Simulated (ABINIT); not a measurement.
Two runs on BaTiO3 (P4mm).

```xyz
5
Lattice="3.9905 0.0000 0.0000 0.0000 3.9905 0.0000 0.0000 0.0000 4.0230" Properties=species:S:1:pos:R:3 pbc="T T T"
Ba    0.0000    0.0000    0.0000
Ti    1.9952    1.9952    2.1000
O     1.9952    1.9952    3.9385
O     1.9952    0.0000    1.9632
O     0.0000    1.9952    1.9632
```

The cell and positions come from the Crystallography Open Database and are kept as given unless a step says otherwise. Spin-orbit coupling is left out unless a run names it.

The first (ABINIT, G0W0 on PBE, norm-conserving files, 4×4×4 mesh, 79 bands, screening to 106.1 eV, Godby-Needs plasmon pole) moved the gap on the mesh from 1.85 eV to 3.43 eV.

Question: What gap does the second give (ABINIT, evGW0 on PBE, norm-conserving files, 4×4×4 mesh, 79 bands, screening to 106.1 eV, Godby-Needs plasmon pole, carried to self-consistency)?

3.81 eV, that is +0.37 eV from the first. Updating the levels in G widens the gap a little.

The 4×4×4 mesh is coarse for this cell, which bears on the long-range parts of exchange and screening.

The many-body steps are scalar-relativistic: spin-orbit coupling is not in them.

Measured cost of this study's runs, whether or not they are used above (ABINIT, PBE, BaTiO3, 5 atoms, cutoff 38 Ha), all on 4 MPI ranks of Arm Neoverse V2, shared host:

| run | k-mesh | bands | screening cutoff | frequencies | runs | wall time |
| --- | --- | --- | --- | --- | --- | --- |
| SCF | 6×6×6 | – | – | – | 1 | 71 s |
| states at fixed density | 4×4×4 | 85 | – | – | 1 | 52 s |
| screening | 4×4×4 | 79 | 3.9 Ha | plasmon pole | 1 | 76 s |
| G0W0 self-energy | 4×4×4 | 79 | 3.9 Ha | plasmon pole | 1 | 9.2 s |
| evGW0 self-energy, one cycle | 4×4×4 | 79 | 3.9 Ha | plasmon pole | 4 | 3.8 min each |

Each time is that of one step. Some steps read the files of earlier runs, which need not all be listed here.

[Paths, hosts, dates, memory and timing lines, banners, echoed tables and standing remarks are left out of the program output.]

[Logs are printed without paths, hosts, clocks, repeated set-up lines and the standing remarks that a program may print on its own settings, such as how far it seeks lower states.]

[Runs of the session that timed out or met a known fault of the program may be left out.]

[Hosts, paths, dates, database ids (printed as entryN), source tags and the programs' standing remarks are cut or masked in the printed files.]

[G0W0 gaps are taken among the corrected bands and points alone; a level outside them can change the order at an edge.]

[Where the unnamed code stands beside ABINIT at settings called matched, ABINIT's density can come from a denser mesh and the files from another edition; pairs whose starting gaps differed by over 0.03 eV were left out, so agreement reads better than it is.]
